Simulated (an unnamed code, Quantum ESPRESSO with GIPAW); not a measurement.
# Shieldings and field gradients in SiO2

The task is to compute the NMR parameters of SiO2 site by site.

Program: Quantum ESPRESSO with GIPAW 8.0dev (patched build). Level of theory: DFT, PBEsol, plane-wave PAW (pslibrary 1.0.0 recipes), scalar-relativistic, GIPAW; a patched development version of the program. Results are calculated unless marked as measured.

**1. The structure**

Symmetry: Pnnm, No. 58, orthorhombic system. The conventional cell has a = 4.958 Å, b = 8.741 Å, c = 8.679 Å, α = 90.00°, β = 90.00°, γ = 90.00°. Nearest to Si lie 4 O at 1.62 Å. Nearest to O lie 2 Si at 1.62 Å. Nearest to O lie 2 Si at 1.62 Å. Farther neighbours and most contacts between anions are not listed.

The cell is a computed entry of the Materials Project; it need not be the form that is stable at ambient conditions.

This structure had its atoms relaxed beforehand (DFT, PBEsol, plane-wave PAW (pslibrary 1.0.0 recipes), Quantum ESPRESSO with GIPAW), starting from the database entry, since shieldings follow bond lengths closely.

**2. Self-consistent run**

GIPAW is a response on top of the ground state, so the wavefunctions come first. Their errors pass straight into the induced current, hence the tight threshold. No empty states are asked for: the response is solved without them. The mesh has a spacing of 0.43 Å⁻¹ at most. The PAW files were made with ld1.x from the pslibrary 1.0.0 recipes, with GIPAW reconstruction switched on.

File run_scf.py:

```python
from ase import Atoms
from ase.calculators.espresso import Espresso, EspressoProfile

atoms = Atoms(
    ['Si', 'Si', 'Si', 'Si', 'Si', 'Si', 'Si', 'Si', 'O', 'O', 'O', 'O', 'O', 'O', 'O', 'O', 'O', 'O', 'O', 'O', 'O', 'O', 'O', 'O'],
    cell=[
        [4.95800694, 0.00000000, 0.00000000],
        [0.00000000, 8.74132278, 0.00000000],
        [0.00000000, 0.00000000, 8.67864274],
    ],
    scaled_positions=[
        [0.56745866, 0.67404539, 0.68161112],
        [0.56745866, 0.67404539, 0.31838888],
        [0.43254134, 0.32595461, 0.68161112],
        [0.06745866, 0.82595461, 0.81838888],
        [0.93254134, 0.17404539, 0.81838888],
        [0.43254134, 0.32595461, 0.31838888],
        [0.06745866, 0.82595461, 0.18161112],
        [0.93254134, 0.17404539, 0.18161112],
        [0.88113988, 0.70941828, 0.28031681],
        [0.00000000, 0.00000000, 0.23114427],
        [0.48993224, 0.30139817, 0.50000000],
        [0.61886012, 0.20941828, 0.78031681],
        [0.11886012, 0.29058172, 0.28031681],
        [0.38113988, 0.79058172, 0.78031681],
        [0.50000000, 0.50000000, 0.73114427],
        [0.38113988, 0.79058172, 0.21968319],
        [0.61886012, 0.20941828, 0.21968319],
        [0.00000000, 0.00000000, 0.76885573],
        [0.88113988, 0.70941828, 0.71968319],
        [0.11886012, 0.29058172, 0.71968319],
        [0.98993224, 0.19860183, 0.00000000],
        [0.51006776, 0.69860183, 0.50000000],
        [0.50000000, 0.50000000, 0.26885573],
        [0.01006776, 0.80139817, -0.00000000],
    ],
    pbc=True,
)
atoms.calc = Espresso(
    profile=EspressoProfile(command='mpirun -np 4 pw.x -nk 4', pseudo_dir='./'),
    pseudopotentials={
        'Si': 'Si.pbesol-n-kjpaw_psl.1.0.0-gipaw.UPF',
        'O': 'O.pbesol-n-kjpaw_psl.1.0.0-gipaw.UPF',
    },
    input_data={
        'control': {'calculation': 'scf', 'prefix': 'x', 'outdir': './tmp/'},
        'system': {'ecutwfc': 55, 'ecutrho': 330, 'nbnd': 64},
        'electrons': {'conv_thr': 1.0e-10, 'mixing_beta': 0.7, 'electron_maxstep': 100},
    },
    kpts=(3, 2, 2),
    koffset=(1, 1, 1),
)
print('energy', atoms.get_potential_energy(), 'eV')
```

ASE writes espresso.pwi from it and starts pw.x, whose log goes to espresso.pwo.

On the command line:

```console
> python run_scf.py
```

Output:

```text
Warning: card &CELL ignored
Warning: card &FCP ignored
Warning: card &RISM ignored

     using ibrav=0 with symmetry is DISCOURAGED, use correct ibrav instead

     suboptimal parallelization: some nodes have no k-points

     bravais-lattice index     =            0
     lattice parameter (alat)  =       9.3693  a.u.
     unit-cell volume          =    2538.2401 (a.u.)^3
     number of atoms/cell      =           24
     number of atomic types    =            2
     number of electrons       =       128.00
     number of Kohn-Sham states=           64
     kinetic-energy cutoff     =      55.0000  Ry
     charge density cutoff     =     330.0000  Ry
     scf convergence threshold =      1.0E-10
     mixing beta               =       0.7000
     number of iterations used =            8  plain     mixing
     Exchange-correlation= SLA-PW-PSX-PSC
                           (   1   4  10   8   0   0   0)
[...]
Si                4.00    28.08500     Si( 1.00)
     O                 6.00    15.99900     O ( 1.00)

      8 Sym. Ops., with inversion, found ( 4 have fractional translation)
[...]
number of k points=     2
[...]
Dense  grid:   256947 G-vectors     FFT dimensions: (  60,  96,  96)

     Smooth grid:   139841 G-vectors     FFT dimensions: (  48,  80,  80)

     Check: negative core charge=   -0.000003

     Initial potential from superposition of free atoms

     starting charge     127.9957, renormalised to     128.0000
     Starting wfcs are   96 randomized atomic wfcs

     Self-consistent Calculation

     iteration #  1     ecut=    55.00 Ry     beta= 0.70
     Davidson diagonalization with overlap
     ethr =  1.00E-02,  avg # of iterations =  2.0

     total energy              =   -1020.86885300 Ry
     estimated scf accuracy    <       7.61118135 Ry

     iteration #  2     ecut=    55.00 Ry     beta= 0.70
     Davidson diagonalization with overlap
     ethr =  5.95E-03,  avg # of iterations =  6.5

     total energy              =   -1025.69200810 Ry
     estimated scf accuracy    <       2.74247629 Ry

     iteration #  3     ecut=    55.00 Ry     beta= 0.70
     Davidson diagonalization with overlap
     ethr =  2.14E-03,  avg # of iterations =  3.5

     total energy              =   -1025.64445068 Ry
     estimated scf accuracy    <       0.85643543 Ry

[...]
total energy              =   -1026.37716339 Ry
[...]
iteration # 38     ecut=    55.00 Ry     beta= 0.70
     Davidson diagonalization with overlap
     ethr =  1.00E-13,  avg # of iterations =  1.5

     total energy              =   -1026.37716339 Ry
     estimated scf accuracy    <          1.4E-10 Ry

     iteration # 39     ecut=    55.00 Ry     beta= 0.70
     Davidson diagonalization with overlap
     ethr =  1.00E-13,  avg # of iterations =  1.0

     End of self-consistent calculation
     [one-electron energies left out]

!    total energy              =   -1026.37716339 Ry
     total all-electron energy =     -7035.231115 Ry
     estimated scf accuracy    <          4.7E-11 Ry

     The total energy is the sum of the following terms:
     one-electron contribution =    -423.48966254 Ry
     hartree contribution      =     274.53393556 Ry
     xc contribution           =    -169.58339097 Ry
     ewald contribution        =    -284.69160282 Ry
     one-center paw contrib.   =    -423.14644261 Ry

     convergence has been achieved in  39 iterations
[...]
JOB DONE.
```

The job ended after 4.4 min (4 MPI ranks of Arm Neoverse V1, shared host; peak memory 1.9 GiB).

It converged in 39 cycles to an estimated accuracy of 5e-11 Ry, on 2 irreducible k-points.

**3. GIPAW: job nmr**

The job finds the current that a weak uniform field induces (applied as a long wave, q_gipaw) and the field that this current makes at each nucleus. On atoms with p or d valence electrons much of the paramagnetic part arises close to the nucleus, where the PAW partial waves rebuild the true states. pawproj makes the reconstruction use the PAW data sets' own projectors.

File nmr.in:

```
&inputgipaw
  job = 'nmr'
  prefix = 'x'
  tmp_dir = './tmp/'
  restart_mode = 'from_scratch'
  verbosity = 'low'
  q_gipaw = 0.01
  spline_ps = .true.
  conv_threshold = 1.0d-11
  use_nmr_macroscopic_shape = .false.
  pawproj(1) = .true.
  pawproj(2) = .true.
/
```

On the command line:

```console
> mpirun -np 4 gipaw.x -in nmr.in > nmr.out
```

Output:

```text
[banner, memory and clock lines left out]
[a note of our patched build left out]

     Parallelizing q-star over 1 images

     IMPORTANT: XC functional enforced from input :
     Exchange-correlation= PBESOL
                           (   1   4  10   8   0   0   0)
     Any further DFT definition will be discarded
     Please, verify this is what you really want

     Check: negative core charge=   -0.000003
[...]
alpha_pv=     38.1768 eV

     spline_ps is .false., expect some extrapolation errors

     q-space interpolation up to    66.00 Rydberg

     GIPAW job: nmr
     NMR macroscopic correction: no
[...]
Computing the magnetic susceptibility     isolve=0    ethr=  0.1000E-10
     Starting from scratch
     k-point #    1 of     2      pool #  1    cpu time:       2.3
[...]
End of magnetic susceptibility calculation

     f-sum rule (1st term):
          -120.5544          0.0000          0.0000
             0.0000       -120.5660          0.0000
             0.0000          0.0000       -120.5669

     f-sum rule (2nd term):
            -2.7664          0.0000          0.0000
             0.0000         -2.7694          0.0000
             0.0000          0.0000         -2.7691

     f-sum rule (should be  -123.3309):
          -123.3208          0.0000          0.0000
             0.0000       -123.3354          0.0000
             0.0000          0.0000       -123.3360

[... susceptibilities left out ...]
     Contributions to the NMR chemical shifts: -------------------------------

     Macroscopic shape contribution in ppm:                    0.00
             0.0000          0.0000          0.0000
             0.0000          0.0000          0.0000
             0.0000          0.0000          0.0000

     Core contribution in ppm:

     Atom  1  Si  pos: (  0.567459  1.188390  1.193112)  core sigma:         836.91
     Atom  2  Si  pos: (  0.567459  1.188390  0.557317)  core sigma:         836.91
     Atom  3  Si  pos: (  0.432541  0.574681  1.193112)  core sigma:         836.91
     Atom  4  Si  pos: (  0.067459  1.456217  1.432532)  core sigma:         836.91
     Atom  5  Si  pos: (  0.932541  0.306855  1.432532)  core sigma:         836.91
     Atom  6  Si  pos: (  0.432541  0.574681  0.557317)  core sigma:         836.91
     Atom  7  Si  pos: (  0.067459  1.456217  0.317898)  core sigma:         836.91
     Atom  8  Si  pos: (  0.932541  0.306855  0.317898)  core sigma:         836.91
     Atom  9  O   pos: (  0.881140  1.250755  0.490675)  core sigma:         270.50
     Atom 10  O   pos: (  0.000000  0.000000  0.404602)  core sigma:         270.50
     Atom 11  O   pos: (  0.489932  0.531387  0.875215)  core sigma:         270.50
     Atom 12  O   pos: (  0.618860  0.369219  1.365890)  core sigma:         270.50
     Atom 13  O   pos: (  0.118860  0.512316  0.490675)  core sigma:         270.50
     Atom 14  O   pos: (  0.381140  1.393852  1.365890)  core sigma:         270.50
     Atom 15  O   pos: (  0.500000  0.881536  1.279817)  core sigma:         270.50
     Atom 16  O   pos: (  0.381140  1.393852  0.384540)  core sigma:         270.50
     Atom 17  O   pos: (  0.618860  0.369219  0.384540)  core sigma:         270.50
     Atom 18  O   pos: (  0.000000  0.000000  1.345828)  core sigma:         270.50
[...]
Atom 23  O   pos: (  0.500000  0.881536  0.470613)  core sigma:         270.50
     Atom 24  O   pos: (  0.010068  1.412923  0.000000)  core sigma:         270.50

     Bare contribution in ppm:

     Atom  1  Si  pos: (  0.567459  1.188390  1.193112)  bare sigma:         -25.75
[...]
Atom  2  Si  pos: (  0.567459  1.188390  0.557317)  bare sigma:         -25.75
[...]
Atom  3  Si  pos: (  0.432541  0.574681  1.193112)  bare sigma:         -25.75
[...]
Atom  4  Si  pos: (  0.067459  1.456217  1.432532)  bare sigma:         -25.75
[...]
Atom  5  Si  pos: (  0.932541  0.306855  1.432532)  bare sigma:         -25.75
[...]
Atom  6  Si  pos: (  0.432541  0.574681  0.557317)  bare sigma:         -25.75
[...]
Atom  7  Si  pos: (  0.067459  1.456217  0.317898)  bare sigma:         -25.75
[...]
Atom  8  Si  pos: (  0.932541  0.306855  0.317898)  bare sigma:         -25.75
[...]
Atom  9  O   pos: (  0.881140  1.250755  0.490675)  bare sigma:          61.74
[...]
Atom 10  O   pos: (  0.000000  0.000000  0.404602)  bare sigma:          60.63
[...]
Atom 11  O   pos: (  0.489932  0.531387  0.875215)  bare sigma:          60.90
[...]
Atom 12  O   pos: (  0.618860  0.369219  1.365890)  bare sigma:          61.74
[...]
Atom 13  O   pos: (  0.118860  0.512316  0.490675)  bare sigma:          61.74
[...]
Atom 14  O   pos: (  0.381140  1.393852  1.365890)  bare sigma:          61.74
[...]
Atom 15  O   pos: (  0.500000  0.881536  1.279817)  bare sigma:          60.63
[...]
Atom 16  O   pos: (  0.381140  1.393852  0.384540)  bare sigma:          61.74
[...]
Atom 17  O   pos: (  0.618860  0.369219  0.384540)  para_oo sigma:          -2.21
[...]
Atom 18  O   pos: (  0.000000  0.000000  1.345828)  para_oo sigma:          -2.18
[...]
Atom 23  O   pos: (  0.500000  0.881536  0.470613)  para_oo sigma:          -2.18
[...]
Atom 24  O   pos: (  0.010068  1.412923  0.000000)  para_oo sigma:          -2.14
[...]
Paramagnetic US L_R Q_R contribution in ppm:

     Atom  1  Si  pos: (  0.567459  1.188390  1.193112)  para_lq sigma:           2.15
[...]
Atom  2  Si  pos: (  0.567459  1.188390  0.557317)  para_lq sigma:           2.15
[...]
Atom  3  Si  pos: (  0.432541  0.574681  1.193112)  para_lq sigma:           2.15
[...]
Atom  4  Si  pos: (  0.067459  1.456217  1.432532)  para_lq sigma:           2.15
[...]
Atom  5  Si  pos: (  0.932541  0.306855  1.432532)  para_lq sigma:           2.15
[...]
Atom  6  Si  pos: (  0.432541  0.574681  0.557317)  para_lq sigma:           2.15
[...]
Atom  7  Si  pos: (  0.067459  1.456217  0.317898)  para_lq sigma:           2.15
[...]
Atom  8  Si  pos: (  0.932541  0.306855  0.317898)  para_lq sigma:           2.15
[...]
Atom  9  O   pos: (  0.881140  1.250755  0.490675)  para_lq sigma:        -202.40
[...]
Atom 10  O   pos: (  0.000000  0.000000  0.404602)  para_lq sigma:        -202.78
[...]
Atom 11  O   pos: (  0.489932  0.531387  0.875215)  para_lq sigma:        -202.94
[...]
Atom 12  O   pos: (  0.618860  0.369219  1.365890)  para_lq sigma:        -202.40
[...]
Atom 13  O   pos: (  0.118860  0.512316  0.490675)  para_lq sigma:        -202.40
[...]
Atom 14  O   pos: (  0.381140  1.393852  1.365890)  para_lq sigma:        -202.40
[...]
Atom 15  O   pos: (  0.500000  0.881536  1.279817)  para_lq sigma:        -202.78
[...]
Atom 16  O   pos: (  0.381140  1.393852  0.384540)  para_lq sigma:        -202.40
[...]
Atom 17  O   pos: (  0.618860  0.369219  0.384540)  para_lq sigma:        -202.40
[...]
Atom 18  O   pos: (  0.000000  0.000000  1.345828)  para_lq sigma:        -202.78
[...]
Atom 23  O   pos: (  0.500000  0.881536  0.470613)  para_lq sigma:        -202.78
[...]
Atom 24  O   pos: (  0.010068  1.412923  0.000000)  para_lq sigma:        -202.94
[...]
Total NMR chemical shifts in ppm: ---------------------------------------
     (adopting the Simpson convention for anisotropy and asymmetry)-----------

     Atom  1  Si  pos: (  0.567459  1.188390  1.193112)  Total sigma:         431.62
           437.1089        -10.0842        -11.5194
             8.1425        430.6831         -1.5660
            10.6416          1.5335        427.0800

     Si      1    anisotropy:      8.47    eta:    0.6166
[...]
Atom  2  Si  pos: (  0.567459  1.188390  0.557317)  Total sigma:         431.62
[... its tensor is left out ...]
     Atom  3  Si  pos: (  0.432541  0.574681  1.193112)  Total sigma:         431.62
[... its tensor is left out ...]
     Atom  4  Si  pos: (  0.067459  1.456217  1.432532)  Total sigma:         431.62
[... its tensor is left out ...]
     Atom  5  Si  pos: (  0.932541  0.306855  1.432532)  Total sigma:         431.62
[... its tensor is left out ...]
     Atom  6  Si  pos: (  0.432541  0.574681  0.557317)  Total sigma:         431.62
[... its tensor is left out ...]
     Atom  7  Si  pos: (  0.067459  1.456217  0.317898)  Total sigma:         431.62
[... its tensor is left out ...]
     Atom  8  Si  pos: (  0.932541  0.306855  0.317898)  Total sigma:         431.62
[... its tensor is left out ...]
     Atom  9  O   pos: (  0.881140  1.250755  0.490675)  Total sigma:         213.10
           243.0871         27.7013        -26.0306
            28.5615        200.5736        -16.8658
           -25.4188        -16.7934        195.6502

     O       9    anisotropy:     84.90    eta:    0.1329
[...]
Atom 10  O   pos: (  0.000000  0.000000  0.404602)  Total sigma:         209.47
           183.8789        -15.2980          0.0000
           -16.0818        261.8796         -0.0000
             0.0000         -0.0000        182.6532

     O      10    anisotropy:     83.17    eta:    0.0327
[...]
Atom 11  O   pos: (  0.489932  0.531387  0.875215)  Total sigma:         210.50
           182.5141          0.1126         -0.0000
            -0.6914        181.0733          0.0000
            -0.0000          0.0000        267.9040

     O      11    anisotropy:     86.11    eta:    0.0270
[...]
Atom 12  O   pos: (  0.618860  0.369219  1.365890)  Total sigma:         213.10
[... its tensor is left out ...]
     Atom 13  O   pos: (  0.118860  0.512316  0.490675)  Total sigma:         213.10
[... its tensor is left out ...]
     Atom 14  O   pos: (  0.381140  1.393852  1.365890)  Total sigma:         213.10
[... its tensor is left out ...]
     Atom 15  O   pos: (  0.500000  0.881536  1.279817)  Total sigma:         209.47
[... its tensor is left out ...]
     Atom 16  O   pos: (  0.381140  1.393852  0.384540)  Total sigma:         213.10
[... its tensor is left out ...]
     Atom 17  O   pos: (  0.618860  0.369219  0.384540)  Total sigma:         213.10
[... its tensor is left out ...]
     Atom 18  O   pos: (  0.000000  0.000000  1.345828)  Total sigma:         209.47
[... its tensor is left out ...]
     Atom 19  O   pos: (  0.881140  1.250755  1.259755)  Total sigma:         213.10
[... its tensor is left out ...]
     Atom 20  O   pos: (  0.118860  0.512316  1.259755)  Total sigma:         213.10
[... its tensor is left out ...]
     Atom 21  O   pos: (  0.989932  0.350149  0.000000)  Total sigma:         210.50
[... its tensor is left out ...]
     Atom 22  O   pos: (  0.510068  1.231685  0.875215)  Total sigma:         210.50
[... its tensor is left out ...]
     Atom 23  O   pos: (  0.500000  0.881536  0.470613)  Total sigma:         209.47
[... its tensor is left out ...]
     Atom 24  O   pos: (  0.010068  1.412923  0.000000)  Total sigma:         210.50
[... its tensor is left out ...]
```

The job ended after 12 min (4 MPI ranks; peak memory 1.3 GiB; 46 min of CPU time).

The f-sum rule is met to 0.010 of 123.3 (0.008 %). Converged shieldings require that this miss be small, but a small miss does not prove them.

From the symmetric part of each tensor, with principal values σ11 ≤ σ22 ≤ σ33: σ_iso is their mean, the span is σ33 − σ11 and the skew 3(σ_iso − σ22)/span. (gipaw.x prints an anisotropy in another convention.)

| site | atom no. | atoms in cell | σ_iso (ppm) | span (ppm) | skew |
| --- | --- | --- | --- | --- | --- |
| Si | 1 | 8 | 431.6 | 10.2 | 0.32 |
| O(1) | 9 | 8 | 213.1 | 88.7 | 0.83 |
| O(2) | 10 | 4 | 209.5 | 84.1 | 0.96 |
| O(3) | 11 | 4 | 210.5 | 86.9 | 0.96 |

The macroscopic shape term is switched off. For a spherical sample the valence susceptibility of this run would add about 7 ppm to every site, a rough estimate, since the susceptibility converges slowly and lacks part of the PAW terms. Differences within the crystal don't depend on it, but shieldings of different compounds can't be compared to better than a few ppm without it.

In this run the largest span is that of O(1) (site symmetry 1), with principal values 181.0, 188.6 and 269.7 ppm.

How the isotropic values are made up (ppm). The core part is that of the free atom's core; bare is the current of the smooth valence states; the last two are what the PAW spheres add to the diamagnetic and the paramagnetic current:

| site | core | bare | reconstruction, dia | reconstruction, para |
| --- | --- | --- | --- | --- |
| Si | 836.9 | -25.8 | 1.9 | -381.4 |
| O(1) | 270.5 | 61.7 | 18.5 | -137.6 |
| O(2) | 270.5 | 60.6 | 18.5 | -140.2 |
| O(3) | 270.5 | 60.9 | 18.6 | -139.5 |

(Part 1 of 2 ends here.)

[Banner, clock, file and message-heading lines were taken out of the pw.x and gipaw.x logs.]

[Logs are printed without paths, hosts, clocks, repeated set-up lines and the standing remarks that a program may print on its own settings, such as how far it seeks lower states.]

[Hosts, paths, dates, database ids (printed as entryN), source tags and the programs' standing remarks are cut or masked in the printed files.]

[Where no reference line passes its bar on scatter, no shift is given, so a measured shift of this compound may stand uncompared.]
